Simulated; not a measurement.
# Li_i (8-fold void) in Li9S3N (Pm-3m), charge −1, part 2 of 2

Wanted: the geometry of Li_i (8-fold void) at charge −1 in Li9S3N (Pm-3m), and the states that it brings. We take a cell of 104 host atoms with 1 Li put in.

Plane-wave PAW DFT, PBEsol; relaxation and single points of a defect supercell at fixed charge in a uniform background.

So far: The starting structure; Relaxation, PBEsol.

### Step 3. Single point on the relaxed structure

Level of this step: plane-wave PAW DFT, PBEsol; single point of a charged defect supercell on the structure relaxed with PBEsol.

The relaxed structure is kept and the sampling changed to a 2×2×2 shifted mesh. This run also reports how far each state near the gap is spread, and the spin density at the nuclei.

The sampling is now a 2×2×2 shifted mesh.

qm1_M2.point/input.yaml reads:

```yaml
crystal:
  checkpoint: "../qm1_M2.relax.run"
  host: checkpoint
total_charge: -1
basis:
  ecutwfc: 420
  xc_grid: 2
hamiltonian:
  xc: pbesol
kpoints:
  mp_grid: { grid: [2, 2, 2], shift: [0.5, 0.5, 0.5] }
magnetization:
  spin_polarized: true
  initial_magnetization: 2
  spin_locking: { lock_magnetization: hard }
scf:
  occupations: { method: fermi_dirac, width: 0.01 }
  max_iter: 60
output:
  forces: true
  eigenvalues: true
  charged_corrections:
    epsilon: 4.54
    static_epsilon: 11.18
    defect_position: [0.0, 0.0, 0.25]
  eigenstates: { localisation: true }
  populations: true
  efg: {}
  band_densities: [{ bands: [v1, v1] }, { bands: [c1, c1] }]
  write_density: true
  write_potential: true
  volumetric_format: npy
  elf: true
checkpoint:
  read: "../qm1_M2.relax.run"
  write: "../qm1_M2.point.run"
  compress: false
  write_wavefunctions: false
  write_every: 100000
```

Command:

```console
$ dft run input.yaml --threads 4 --pin off --max-ram 7536MiB --backend cpu --events-out ev --progress --plain --runs-dir out
```

Numbers of over 12 decimals in the logs are rounded to 6 here.

The log of the run:

```text
[...]
crystal.checkpoint: the structure is that of <dir>, a `relax` run, at its step 4: its result, under pbesol at a charge of -1 e; 105 atoms read, 0 with a starting moment; crystal.structure_sha256 for this input is
[...]
Crystal: 105 atoms, lattice volume = 1298.402 Å³
Basis set: ecut = 420 eV, 25413 PW (Γ), exchange–correlation on 150×150×150 points (8 copies of the dense FFT grid, shifted against one another)
Bands: 308, of which v1, the nominal top of the filled ones, is band 202 counted from 1 (201 counted from 0)
Symmetry: 1 space group operations
[...]
k-points: 4 of 8 (time reversal used)
[...]
Starting moments: Σ|m| = 2 μB on 105 of 105 sites; this step starts from the density that it was given
[...]
SCF iter   7: F=-39186.843019 eV  HF=-39186.843019 eV  |F-HF|=8.88e-10  |Δ(HF+E_count)|=   1.06e-8  Δρ=1.61e-7 (↑1.40e-7 ↓1.61e-7)  dr2=3.71e-10  dr2_m=1.73e-10  M=2.000 μB ∫|m|=2.284 μB  ethr=1.00e-12  ⟨swp⟩=6.0  Hψ=8493  notcnv=0
SCF 1 converged in 7 iterations: F = -39186.843019 eV  dr2 = 3.71e-10
[...]
SCF converged after 7 iterations
Stability checked in part: among states of this total moment the steps that led to this state did not find it unstable. No probe was made; neither looks for a lower state of another moment (fixed_total_moment; see scf.lower_state_search)
Magnetization: 2.0000 μB (203.0000 up, 201.0000 down)
Absolute magnetization: 2.2838 μB (∫|ρ↑−ρ↓|, with the PAW one-centre terms)
[...]
Per-site moments (μB) at R_I (Å): [(0.0039595, 0.839576), (0.00440791, 0.838013), (0.00356995, 0.841649), [... 102 left out ...]
Free energy (F): -39186.843019 eV
[...]
Internal energy: -39186.843019 eV  (E = F + TS)
E sigma→0 (E₀):  -39186.843019 eV
Fermi energy:    6.604889 (↑ 6.755367, ↓ 5.166474) eV
[...]
--- Forces (eV/Å), atoms counted from 1 ---
  atom   1  Li    -0.00880030     0.00690156     0.00437916
  atom   2  Li    -0.01986493    -0.02714820    -0.00806554
  [... 6 atoms left out ...]
  atom   9  Li    -0.00254988     0.00036607     0.01336710
  [... 1 atom left out ...]
  atom  11  S      0.00195363     0.01297967     0.00022277
  [... 18 atoms left out ...]
  atom  30  Li    -0.00368101     0.00269887    -0.00289038
  [... 3 atoms left out ...]
  atom  34  Li    -0.01549252     0.01414650     0.00740801
  [... 18 atoms left out ...]
  atom  53  Li     0.01015418    -0.00904270     0.00526458
  [... 3 atoms left out ...]
  atom  57  Li     0.00867542    -0.00559630    -0.00603555
  [... 23 atoms left out ...]
  atom  81  Li     0.01917635     0.02443111     0.02034531
  [... 2 atoms left out ...]
  atom  84  Li     0.00338831     0.00089176    -0.00827692
  [... 20 atoms left out ...]
  atom 105  Li     0.00400630     0.00191114    -0.00632453
  max |Σ_I F_I| component: 3.41e-6 eV/Å
--- PAW observables at the nuclei: V_zz in 10²¹ V/m², potentials from the cell's mean, atoms counted from 1 ---
  [... 2 lines on atoms farther from the defect left out ...]
  atom   2  Li V_zz =    -0.270166   η = 0.2177   by run symmetry: allowed
            electrostatic potential = -166.093480 V   contact ρ = 93.144110 e/Å³   contact ρ_s (e/Å³): all electrons +0.000547, valence +0.000875
  [... 12 lines on atoms farther from the defect left out ...]
  atom   9  Li V_zz =    -0.275253   η = 0.2347   by run symmetry: allowed
[...]
atom  11  S  V_zz =    -1.269602   η = 0.5728   by run symmetry: allowed
[...]
atom  30  Li V_zz =    -0.276241   η = 0.2218   by run symmetry: allowed
[...]
atom  34  Li V_zz =    -0.273397   η = 0.2256   by run symmetry: allowed
[...]
atom  53  Li V_zz =    -0.275502   η = 0.2306   by run symmetry: allowed
[...]
atom  57  Li V_zz =    -0.273554   η = 0.2191   by run symmetry: allowed
[...]
atom  81  Li V_zz =    -0.270102   η = 0.2279   by run symmetry: allowed
[...]
atom  84  Li V_zz =    -0.275455   η = 0.2257   by run symmetry: allowed
[...]
atom 105  Li V_zz =    -0.002555   η = 0.4695   by run symmetry: allowed
[...]
--- Charged-cell corrections in eV (Makov–Payne, q = -1.000 e, ε = 4.540 of the electrons, 11.180 with the ions) ---
[...]
E_corr1          = +0.412447  (monopole, q²α_M/2εL)
  F Makov-Payne    = n/a  (the rows are of the electrons' constant alone; dft place-levels tells what screens the charge)
[...]
--- Band table (eV; the first three rows and the last of 8) ---
[...]
[... further k-points left out ...]
--- Löwdin populations: 105 sites ---
  site symbol       q [e]    m [muB]
     0     Li      2.3650     0.0080
     1     Li      2.3725     0.0117
  [... 6 atoms left out ...]
     8     Li      2.3725     0.0119
  [... 1 atom left out ...]
    10      S      7.0722    -0.0020
  [... 18 atoms left out ...]
    29     Li      2.3724     0.0119
  [... 3 atoms left out ...]
    33     Li      2.3727     0.0120
  [... 18 atoms left out ...]
    52     Li      2.3726     0.0121
  [... 3 atoms left out ...]
    56     Li      2.3724     0.0118
  [... 23 atoms left out ...]
    80     Li      2.3727     0.0119
  [... 2 atoms left out ...]
    83     Li      2.3723     0.0118
  [... 20 atoms left out ...]
   104     Li      2.4473     0.0752
  spilling = 0.019474 (of n_electrons = 404.000000)
--- Band densities, each state counted as filled ---
  window                                       electrons  max residual (eV)  cut levels
  bands: [v1, v1]                    1.000000 + 1.000000             6.0e-5           0
  bands: [c1, c1]                    1.000000 + 1.000000             5.8e-5           0
```

Elapsed: 7.4 min, on 4 threads of Arm Neoverse V1, shared host; peak memory 5.1 GiB.

Under PBEsol at a 2×2×2 shifted mesh the largest force component on this structure is 0.03 eV/Å.

From eigenstates.tsv, first k-point; energies on the run's zero. The participation number counts the atoms that a state is spread over, of 105; bands count from 0.

| spin | band | energy (eV) | occupation | participation | largest share on | share |
| --- | --- | --- | --- | --- | --- | --- |
| down | 195 | 3.494 | 1.00 | 16.4 | N39 | 0.12 |
| down | 196 | 3.504 | 1.00 | 18.8 | N91 | 0.13 |
| down | 197 | 3.551 | 1.00 | 15.9 | N104 | 0.14 |
| down | 198 | 3.558 | 1.00 | 12.4 | N104 | 0.18 |
| down | 199 | 3.623 | 1.00 | 22.1 | N78 | 0.09 |
| down | 200 | 3.625 | 1.00 | 21.3 | N104 | 0.11 |
| down | 201 | 6.702 | 0.00 | 90.0 | Li53 | 0.02 |
| down | 202 | 6.723 | 0.00 | 89.0 | Li105 | 0.02 |
| down | 203 | 7.070 | 0.00 | 50.5 | Li33 | 0.05 |
| down | 204 | 7.516 | 0.00 | 87.1 | Li97 | 0.02 |
| down | 205 | 7.561 | 0.00 | 99.4 | Li2 | 0.01 |
| up | 197 | 3.547 | 1.00 | 16.3 | N104 | 0.13 |
| up | 198 | 3.554 | 1.00 | 12.7 | N104 | 0.18 |
| up | 199 | 3.619 | 1.00 | 22.5 | N78 | 0.09 |
| up | 200 | 3.621 | 1.00 | 21.8 | N104 | 0.11 |
| up | 201 | 6.495 | 1.00 | 89.6 | Li53 | 0.02 |
| up | 202 | 6.504 | 1.00 | 88.4 | Li105 | 0.02 |
| up | 203 | 7.003 | 0.00 | 60.9 | Li33 | 0.04 |
| up | 204 | 7.322 | 0.00 | 83.1 | Li97 | 0.02 |
| up | 205 | 7.382 | 0.00 | 97.6 | N39 | 0.01 |
| up | 206 | 7.422 | 0.00 | 96.7 | Li55 | 0.02 |
| up | 207 | 7.667 | 0.00 | 59.7 | Li59 | 0.04 |

Under PBEsol at the first k-point of a 2×2×2 shifted mesh, the highest filled state is spin up, spread over 88 of 105 atoms, and the lowest empty one, 0.20 eV above it, is spin down, spread over 90 of 105 atoms.

Valence electrons by atom (Löwdin), nearest atoms first, with the excess over far atoms of the same element, which can also hold differences between inequivalent host sites (the log counts sites from 0):

| atom | distance from the centre (Å) | electrons | excess |
| --- | --- | --- | --- |
| Li105 | 0.01 | 2.447 | 0.083 |
| Li9 | 2.43 | 2.372 | 0.008 |
| Li30 | 2.44 | 2.372 | 0.008 |
| Li2 | 2.44 | 2.372 | 0.008 |
| Li53 | 2.44 | 2.373 | 0.008 |
| Li57 | 2.44 | 2.372 | 0.008 |
| Li34 | 2.44 | 2.373 | 0.008 |
| Li84 | 2.44 | 2.372 | 0.008 |

The atoms' spheres hold 0.23 of the 2 μB, none over 0.02 μB.

Isotropic hyperfine couplings from the contact spin densities (Fermi contact term with core polarisation, no dipolar part), the largest:

| atom | isotope | distance from the centre (Å) | contact spin density (e/Å³) | A (MHz) |
| --- | --- | --- | --- | --- |
| Li105 | 7Li | 0.01 | 0.0991 | 12.8 |
| S37 | 33S | 2.63 | 0.486 | 12.4 |
| S11 | 33S | 2.62 | 0.486 | 12.4 |
| S12 | 33S | 2.63 | 0.486 | 12.4 |
| S64 | 33S | 2.63 | 0.486 | 12.4 |
| S24 | 33S | 6.10 | 0.455 | 11.6 |
| S77 | 33S | 6.10 | 0.455 | 11.6 |
| S50 | 33S | 6.10 | 0.455 | 11.6 |
| S25 | 33S | 6.10 | 0.455 | 11.6 |
| S103 | 33S | 8.18 | 0.396 | 10.1 |

Spin density in the ac plane at fractional y = 0.000, through the centre, with atoms of S and N and Li within 0.45 Å of it.

Ten even steps from '_' (-1.54 × 1e-2 e/Å³) to '@' (1.14 × 1e-2 e/Å³), each cell a mean:
```
__::++**####%%%%%%%%####**++--..::==++**####%%%%%%%%##**++==..
==++++****############****++++++++++****##############****++++
**************####**************************######************
%%%%####**++******++++****############****++******++****####%%
@@@@%%##**++++**++++++**####%%%%%%%%##****++++**++++**##%%%%@@
@@@@%%%%**++++**++++****##%%%%%%%%%%####****++**++++**##%%@@@@
@@@@%%##**++++++++++****##%%%%%%%%%%####**++++**++++**##%%@@@@
@@%%%%##**++++****++++**######%%######****++++**++++++**##%%@@
######**********************########**********************####
**********##########**********************##########**********
--==++**####%%%%%%####****++==----++++**####%%%%%%####**++++--
__::++**####%%%%%%%%####**++::__..--++**####%%%%%%%%##**++==__
..::++**####%%%%%%%%####**++--..::==++**####%%%%%%%%##**++==..
==++++****####%%######****++++==++++++**######%%######****++++
************######**************************######************
**********++******++++****##########******++******++**********
**********++++++++++++**######%%%%####****++++++++++++********
##**********++**********####%%%%%%%%##**********++++**********
**********++++++++++++**####%%%%%%####****++++++++++++********
**********++++++++++++****############****++++++++++++********
****************************######****************************
++++******##########**********************##########********++
--==++**####%%%%%%####****++==----++++**####%%%%%%%%##****++--
__::++**####%%%%%%%%####**++::....--++**####%%%%%%%%##**++--__
```
Columns run along a (10.9 Å), rows up along c (10.9 Å). Atoms in or near the plane, at fractional coordinates: S at (0.24, 0.25), N at (0.00, 0.00), S at (0.25, 0.75), N at (0.00, 0.50), S at (0.76, 0.25), N at (0.50, 0.00), S at (0.75, 0.75), N at (0.50, 0.50), Li at (0.00, 0.25).

Valence density in the ac plane at fractional y = 0.000, through the centre, with atoms of S and N and Li within 0.45 Å of it. It is the smooth field of the valence electrons, not physical close to the nuclei.

Values in e/Å³, 13 rows by 16 columns, each cell a mean:
```
1.6 0.4 0.1 0.0 0.0 0.1 0.2 1.3 1.7 0.4 0.1 0.0 0.0 0.1 0.2 1.2
0.2 0.1 0.1 0.2 0.2 0.1 0.1 0.1 0.2 0.1 0.1 0.2 0.2 0.1 0.1 0.1
0.0 0.1 0.3 0.8 0.9 0.5 0.1 0.0 0.0 0.1 0.3 0.9 0.9 0.5 0.1 0.0
0.0 0.1 0.4 0.9 0.8 0.6 0.1 0.0 0.0 0.1 0.4 0.9 0.8 0.6 0.1 0.0
0.1 0.1 0.1 0.3 0.4 0.2 0.1 0.1 0.1 0.1 0.1 0.3 0.4 0.2 0.1 0.1
0.9 0.3 0.1 0.1 0.1 0.1 0.2 0.8 1.0 0.3 0.1 0.1 0.1 0.1 0.2 0.7
2.7 0.6 0.1 0.0 0.0 0.1 0.3 2.1 2.7 0.5 0.1 0.0 0.0 0.1 0.3 2.1
0.7 0.2 0.1 0.1 0.1 0.1 0.1 0.5 0.6 0.2 0.1 0.1 0.1 0.1 0.2 0.5
0.1 0.1 0.2 0.6 0.5 0.2 0.1 0.1 0.1 0.1 0.1 0.5 0.6 0.3 0.1 0.1
3.5 0.1 0.5 0.8 0.9 0.5 0.1 0.0 0.0 0.1 0.3 0.9 0.7 0.8 0.2 1.8
0.4 0.1 0.3 0.8 0.8 0.3 0.1 0.0 0.0 0.1 0.2 0.7 0.8 0.5 0.1 0.3
0.3 0.2 0.1 0.1 0.1 0.1 0.1 0.3 0.3 0.1 0.1 0.1 0.1 0.1 0.1 0.3
2.3 0.5 0.1 0.0 0.0 0.1 0.3 1.8 2.3 0.5 0.1 0.0 0.0 0.1 0.3 1.8
```
Columns run along a (10.9 Å), rows up along c (10.9 Å). Atoms in or near the plane, at fractional coordinates: S at (0.24, 0.25), N at (0.00, 0.00), S at (0.25, 0.75), N at (0.00, 0.50), S at (0.76, 0.25), N at (0.50, 0.00), S at (0.75, 0.75), N at (0.50, 0.50), Li at (0.00, 0.25).

Electrostatic potential energy in the ac plane at fractional y = 0.000, through the centre, with atoms of S and N and Li within 0.45 Å of it. With pseudopotentials it is smooth inside the atoms' cores, unlike the true potential.

Ten even steps from '_' (-35 eV) to '@' (8 eV), each cell a mean:
```
__--%%@@@@@@@@@@@@@@@@@@@@@@--__..**@@@@@@@@@@@@@@@@@@@@@@##..
%%@@@@@@@@@@@@@@@@@@@@@@@@@@@@%%%%@@@@@@@@@@@@@@@@@@@@@@@@@@%%
@@@@@@@@@@@@@@@@@@@@@@@@@@@@@@@@@@@@@@@@@@@@@@@@@@@@@@@@@@@@@@
@@@@@@@@@@@@%%%%%%%%@@@@@@@@@@@@@@@@@@@@@@@@%%%%%%@@@@@@@@@@@@
@@@@@@@@@@%%==::..==%%@@@@@@@@@@@@@@@@@@@@**::..::**@@@@@@@@@@
@@@@@@@@@@**....::__**@@@@@@@@@@@@@@@@@@%%--__::__--%%@@@@@@@@
@@@@@@@@@@##::__....**@@@@@@@@@@@@@@@@@@%%==__..__==%%@@@@@@@@
@@@@@@@@@@%%##++==##%%@@@@@@@@@@@@@@@@@@@@%%++==++%%@@@@@@@@@@
@@@@@@@@@@@@@@@@@@@@@@@@@@@@@@@@@@@@@@@@@@@@@@@@@@@@@@@@@@@@@@
@@@@@@@@@@@@@@@@@@@@@@@@@@@@@@@@@@@@@@@@@@@@@@@@@@@@@@@@@@@@@@
++##@@@@@@@@@@@@@@@@@@@@@@@@##==++%%@@@@@@@@@@@@@@@@@@@@@@@@**
__::%%@@@@@@@@@@@@@@@@@@@@%%..____++@@@@@@@@@@@@@@@@@@@@@@++__
__::%%@@@@@@@@@@@@@@@@@@@@@@--__..**@@@@@@@@@@@@@@@@@@@@@@**__
##%%@@@@@@@@@@@@@@@@@@@@@@@@@@##%%@@@@@@@@@@@@@@@@@@@@@@@@@@%%
@@@@@@@@@@@@@@@@@@@@@@@@@@@@@@@@@@@@@@@@@@@@@@@@@@@@@@@@@@@@@@
@@@@@@@@@@@@%%%%%%@@@@@@@@@@@@@@@@@@@@@@@@@@%%%%%%@@@@@@@@@@@@
++##%%@@@@##--..::++%%@@@@@@@@@@@@@@@@@@@@##--..::++%%@@@@%%**
__--##@@%%==__::..::##@@@@@@@@@@@@@@@@@@@@++__::....##@@%%**::
::++%%@@@@++....__--%%@@@@@@@@@@@@@@@@@@@@**....__::##@@%%##--
##%%@@@@@@%%**==++##@@@@@@@@@@@@@@@@@@@@@@%%**==++##@@@@@@%%##
@@@@@@@@@@@@@@@@@@@@@@@@@@@@@@@@@@@@@@@@@@@@@@@@@@@@@@@@@@@@@@
@@@@@@@@@@@@@@@@@@@@@@@@@@@@@@@@@@@@@@@@@@@@@@@@@@@@@@@@@@@@@@
--**@@@@@@@@@@@@@@@@@@@@@@@@##==++%%@@@@@@@@@@@@@@@@@@@@@@%%==
__..%%@@@@@@@@@@@@@@@@@@@@%%..____==@@@@@@@@@@@@@@@@@@@@@@++__
```
Columns run along a (10.9 Å; values clipped at the 3rd and 97th percentile), rows up along c (10.9 Å). Atoms in or near the plane, at fractional coordinates: S at (0.24, 0.25), N at (0.00, 0.00), S at (0.25, 0.75), N at (0.00, 0.50), S at (0.76, 0.25), N at (0.50, 0.00), S at (0.75, 0.75), N at (0.50, 0.50), Li at (0.00, 0.25).

From the caveats of place-levels on the PBEsol run of this state at a 2×2×2 shifted mesh, each cut to its opening words:

- charge −1 (2 μB): it parts from the run at its places by a charge that spreads by about 4.6 Å along one vector (1.9 Å or more is wide), by its potential at epsilon 4.54, taken [...]
- charge −1 (2 μB): a band-filling correction moves a carrier to the host's band edge, which changes its energy by -0.691 eV
- charge −1 (2 μB): its displacements don't fall off away from the defect: farther atoms stand 0.022 Å off the host's places

### Step 4. Summary of results

| Property | Result |
| --- | --- |
| charge | −1 |
| total moment | 2.00 μB, locked in the input |
| energy gained in the first finished relaxation of this state as set up | 1.28 eV, from the start as set up |
| largest displacement from the places given at the start | 0.17 Å |
| neighbours of Li105 | Li 2.43, Li 2.43, Li 2.43, Li 2.43, Li 2.44, Li 2.44, Li 2.44, Li 2.45 Å |
| highest filled state at the first k-point | spin up, spread over 88 of 105 atoms |
| lowest empty state at the first k-point | 0.20 eV above it, spin down, spread over 90 of 105 atoms |

**Reading.** At charge −1 the cell relaxes by 1.28 eV from its start (a figure that depends in part on that start) in its first finished relaxation; after the last one (PBEsol) atoms stand up to 0.17 Å from the places given at the start; at the first k-point the highest filled state is spread over 88 of 105 atoms and the lowest empty one lies 0.20 eV above it. place-levels (PBEsol) holds charge −1 at 2 μB (lowest) and 0 μB (0.06 eV over the lowest), and puts (0/−1) at 2.45 eV (with band filling) above the valence top, with a gap of 2.37 eV. The energy fell by 1.278 eV from the randomly displaced start; against the sites as typed, Li53 ends farthest off, by 0.17 Å, once the mean shift is taken out. Against a neutral run at the same places, place-levels reads the difference in charge as wide (4.58 Å where it is widest against the cell, wide from 1.89 Å); the carrier so read can be that of either run. Under PBEsol at a 2×2×2 shifted mesh, the place-levels run that reads this state adds a band-filling term of -0.69 eV, which it does where it finds carriers beyond a band edge of the host. Under PBEsol the spin or a carrier reads as spread out; as far as it is, those hyperfine couplings shrink as the cell grows and aren't those of a centre alone. What this leaves open: PBEsol makes the gap too small and tends to spread out bound carriers.

[Logs are printed without paths, hosts, clocks, repeated set-up lines and the standing remarks that a program may print on its own settings, such as how far it seeks lower states.]

[Hosts, paths, dates, database ids (printed as entryN), source tags and the programs' standing remarks are cut or masked in the printed files.]

[A defect's name tells the site on which it was built; relaxed atoms can leave that site.]

[For some hosts the program warned that the k-mesh of the response run may be too coarse for force constants and the static dielectric constant; such warnings are not shown here.]
